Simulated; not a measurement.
# CuAgO2: parallel and opposed starts, part 2 of 2

Wanted: the moments of CuAgO2 and the energy of each order that was tried.

Plane-wave spin-polarised DFT; first run at PBEsol with U = 6 eV on Cu d; each input names its own settings.

So far, largest site moment (μB): step 2 (run 1 (ferro +)) 0.398; step 3 (order 2, typed as antiferro q=(1/2,1/2,1/2) +−) 0.375.

**4. Run 3 (antiferro q=(0,1/2,0) +−)**

Level of this step: PBEsol with U = 6 eV on Cu d; plane-wave spin-polarised DFT, collinear, default PAW files, self-consistent single point.

The density is converged from the given moments; the state reached depends on that start.

To compare like with like, the orbital state of the lowest run so far is carried over.

The cell is doubled to 8 atoms to hold this order.

This run holds the same structure in another cell (a 5.633 → 2.816 Å, b 4.380 → 6.708 Å, c 6.094 → 5.404 Å, α 72.7 → 90.0°, β 62.5 → 90.0°, γ 50.0 → 90.0°).

Input file input.yaml:

```yaml
crystal:
  lattice:
    - [2.81644281, 0.0, 0.0]
    - [0.0, 6.70778514, 0.0]
    - [0.0, 0.0, 5.40417723]
  atoms:
    - { symbol: Cu, position: [0.5, 0.25, 0.5], spin: 1.0 }
    - { symbol: Cu, position: [0.5, 0.75, 0.5], spin: -1.0 }
    - { symbol: Ag, position: [0.0, 0.0, 0.0] }
    - { symbol: Ag, position: [0.0, 0.5, 0.0] }
    - { symbol: O, position: [0.0, 0.25, 0.27084978] }
    - { symbol: O, position: [0.0, 0.75, 0.27084978] }
    - { symbol: O, position: [0.0, 0.25, 0.72915022] }
    - { symbol: O, position: [0.0, 0.75, 0.72915022] }
magnetization:
  spin_polarized: true
kpoints:
  mp_grid: { grid: [12, 5, 6] }
hamiltonian:
  xc: pbesol
  hubbard:
    occupation_matrices:
      a0_more:
        matrix:
          - [0.9935, 0.0, 0.0, -0.0066, 0.0]
          - [0.0, 0.9055, 0.0, 0.0, 0.0]
          - [0.0, 0.0, 0.9947, 0.0, 0.0]
          - [-0.0066, 0.0, 0.0, 0.9804, 0.0]
          - [0.0, 0.0, 0.0, 0.0, 0.9933]
      a0_less:
        matrix:
          - [0.9932, 0.0, 0.0, -0.0074, 0.0]
          - [0.0, 0.5358, 0.0, 0.0, 0.0]
          - [0.0, 0.0, 0.9945, 0.0, 0.0]
          - [-0.0074, 0.0, 0.0, 0.9788, 0.0]
          - [0.0, 0.0, 0.0, 0.0, 0.9931]
    sites:
      - { site: 0, l: d, u_eff: 6.0, starting_ns: [{ spin: up, occupation_matrix: a0_more }, { spin: down, occupation_matrix: a0_less }] }
      - { site: 1, l: d, u_eff: 6.0, starting_ns: [{ spin: up, occupation_matrix: a0_less }, { spin: down, occupation_matrix: a0_more }] }
scf:
  occupations: { method: fermi_dirac, width: 0.1 }
  lower_state_search: "off"
checkpoint:
  write: ground.run
  compress: false
  write_wavefunctions: false
  write_every: 100000
```

Started as:

```console
dft run input.yaml --threads 2 --pin off --max-ram 5120MiB --backend cpu --events-out ev --progress --plain --runs-dir out
```

Numbers of over 12 decimals in the logs are rounded to 6 here.

Log:

```text
[...]
Crystal: 8 atoms, lattice volume = 102.096 Å³
Basis set: ecut = 420 eV, 2005 PW (Γ)
Bands: 62, of which v1, the nominal top of the filled ones, is band 50 counted from 1 (49 counted from 0)
Symmetry: 8 space group operations
[...]
k-points: 84 of 360
[...]
Starting moments: Σ|m| = 2 μB on 2 of 8 sites
[...]
Free energy (F): -30455.391583 eV
[...]
Internal energy: -30455.276954 eV  (E = F + TS)
E sigma→0 (E₀):  -30455.334269 eV
Entropy (-TS):   -0.114628 eV (-14.329 meV/atom)
Fermi energy:    10.465795 eV
[...]
--- Specified on-site occupations, and those of the state reported ---
  electrons in the specified blocks: 18.7256 specified, 18.7339 found
[...]
Occupation matrices written to <dir>
[key lines of the parts left out:]
SCF converged after 20 iterations
Magnetization: -0.0000 μB (50.0000 up, 50.0000 down)
```

Run time: 47 s. Hardware: 2 threads of Arm Neoverse V2, shared host; peak memory 1.1 GiB.

Site moment by atom:

```csv
atom,site moment (μB)
Cu1,0.382
Cu2,-0.382
Ag3,0.000
Ag4,0.000
O5,0.057
O6,-0.057
O7,0.057
O8,-0.057
```

The run ends antiferromagnetic, with moments up to 0.382 μB, 0.689 meV an atom above the first run in free energy.

**5. Run 4 (antiferro q=(0,1/2,1/2) +−)**

To compare like with like, the orbital state of the lowest run so far is carried over.

The cell is doubled to 8 atoms to hold this order.

This run holds the same structure in another cell (c 5.404 → 6.360 Å, α 90.0 → 58.2°).

input.yaml, the sections that differ from step 4:

```yaml
crystal:
  lattice:
    - [2.81644281, 0.0, 0.0]
    - [0.0, 6.70778514, 0.0]
    - [0.0, 3.35389257, 5.40417723]
  atoms:
    - { symbol: Cu, position: [0.5, 0.0, 0.5], spin: 1.0 }
    - { symbol: Cu, position: [0.5, 0.5, 0.5], spin: -1.0 }
    - { symbol: Ag, position: [0.0, 0.0, 0.0] }
    - { symbol: Ag, position: [0.0, 0.5, 0.0] }
    - { symbol: O, position: [0.0, 0.11457511, 0.27084978] }
    - { symbol: O, position: [0.0, 0.61457511, 0.27084978] }
    - { symbol: O, position: [0.0, 0.88542489, 0.72915022] }
    - { symbol: O, position: [0.0, 0.38542489, 0.72915022] }
kpoints:
  mp_grid: { grid: [11, 6, 6] }
# magnetization, hamiltonian, scf, checkpoint: as in step 4
```

Log:

```text
[...]
Crystal: 8 atoms, lattice volume = 102.096 Å³
Basis set: ecut = 420 eV, 2025 PW (Γ)
Bands: 62, of which v1, the nominal top of the filled ones, is band 50 counted from 1 (49 counted from 0)
Symmetry: 8 space group operations
[...]
k-points: 78 of 396
[...]
Starting moments: Σ|m| = 2 μB on 2 of 8 sites
[...]
Free energy (F): -30455.374242 eV
[...]
Internal energy: -30455.246848 eV  (E = F + TS)
E sigma→0 (E₀):  -30455.310545 eV
Entropy (-TS):   -0.127394 eV (-15.924 meV/atom)
Fermi energy:    10.437610 eV
[...]
--- Specified on-site occupations, and those of the state reported ---
  electrons in the specified blocks: 18.7256 specified, 18.7593 found
[...]
Occupation matrices written to <dir>
[key lines of the parts left out:]
SCF converged after 21 iterations
Magnetization: 0.0000 μB (50.0000 up, 50.0000 down)
```

Run time: 41 s. Hardware: 2 threads; peak memory 1 GiB.

The run ends antiferromagnetic, with moments up to 0.347 μB, 2.86 meV an atom above the first run in free energy.

**6. The states side by side**

Lowest of the starts tried; no proof of the ground state. Ranking, by row:

```csv
typed order,final state,order kept,energy over the lowest (meV an atom),energy (meV a magnetic atom),largest moment (μB),net moment (μB a cell),atoms
ferro +,ferromagnetic,yes,0,0,0.398,0.462,4
"antiferro q=(0,1/2,0) +-",antiferromagnetic,yes,0.689,2.758,0.382,0,8
"antiferro q=(1/2,1/2,1/2) +-",antiferromagnetic,yes,2.006,8.024,0.375,0,8
"antiferro q=(0,1/2,1/2) +-",antiferromagnetic,yes,2.857,11.43,0.347,0,8
```

**7. Do the couplings give these energies?**

Couplings from a run on the lowest state (constrained moments), the nearest shells, then any above a tenth of the largest J:

```csv
pair,distance (Å),mean J (meV),range within the shell (meV)
Cu–Cu,2.82,-1.29,0
Cu–Cu,3.35,1.64,0
Cu–Cu,4.38,0.00215,0
Cu–Cu,5.40,3.01,0
Cu–Cu,5.63,0.975,0
Cu–Cu,6.09,0.185,0
Cu–Cu,6.36,-0.278,0
Cu–Cu,6.56,-0.510,0
Cu–Cu,7.81,-0.341,0
Cu–Cu,8.45,-0.406,0
Cu–Cu,11.27,-0.325,0
```

With E = −Σ J e·e over ordered pairs, summed pair by pair out to 11.66 Å, the orders cost (meV a magnetic atom):

```csv
typed order,self-consistent,from the couplings
ferro +,0.0,0.0
"antiferro q=(0,1/2,0) +-",2.8,0.9
"antiferro q=(1/2,1/2,1/2) +-",8.0,9.6
"antiferro q=(0,1/2,1/2) +-",11.4,14.3
```

**8. Results**

| Item | Value |
| --- | --- |
| lowest state found | ferromagnetic (typed ferro +) |
| largest site moment in that state | 0.398 μB |
| net moment a cell in that state | 0.46 μB |
| next state | antiferromagnetic, 2.76 meV a magnetic atom higher |

Of the runs that finished, the ferromagnetic state from the start «ferro +» lies lowest, with moments up to 0.398 μB, 2.8 meV a magnetic atom below the next, an antiferromagnetic state. A coupling run on the lowest state with moments reads a negative rotation (-7.7 meV a cell at q = (0.21, 0.00, 0.00) of its cell, a point of a coarse mesh), so another order, collinear or not, may lie lower; for orders in the ranking the self-consistent energies outweigh this reading. The couplings rank the orders as the self-consistent runs do; the largest miss is 2.84 meV, on an order at 11.4 meV. These are free energies at a smearing of 0.1 eV; extrapolated to zero width the step to the next state is 3.66 meV a magnetic atom.

Caveats: The k meshes of the cells are not all equivalent, which blurs small differences. Only free energies at a smearing of 0.1 eV are compared; with states at the Fermi level the differences shift at zero width. Only 4 distinct collinear end states were compared; further patterns, canted and longer-period orders are not in the ranking. The cell is a computed entry of a database, at its computed volume; whether it is the phase that this substance takes at low temperature was not checked, so the results belong to this structure alone. This state has no gap, for one spin at least. Whether the real crystal is a metal was not checked: correlation or a distortion that this level or cell lacks can open a gap in such compounds, and a U can create order in a metal.

[Logs and program files are shortened in this print: banners, set-up blocks, solver, clock and traceback lines can be left out without a mark of their own.]

[Logs are printed without paths, hosts, clocks, repeated set-up lines and the standing remarks that a program may print on its own settings, such as how far it seeks lower states.]

[Hosts, paths, dates, database ids (printed as entryN), source tags and the programs' standing remarks are cut or masked in the printed files.]

[Where a cell is said to come from a database of computed structures, the database is the Materials Project.]
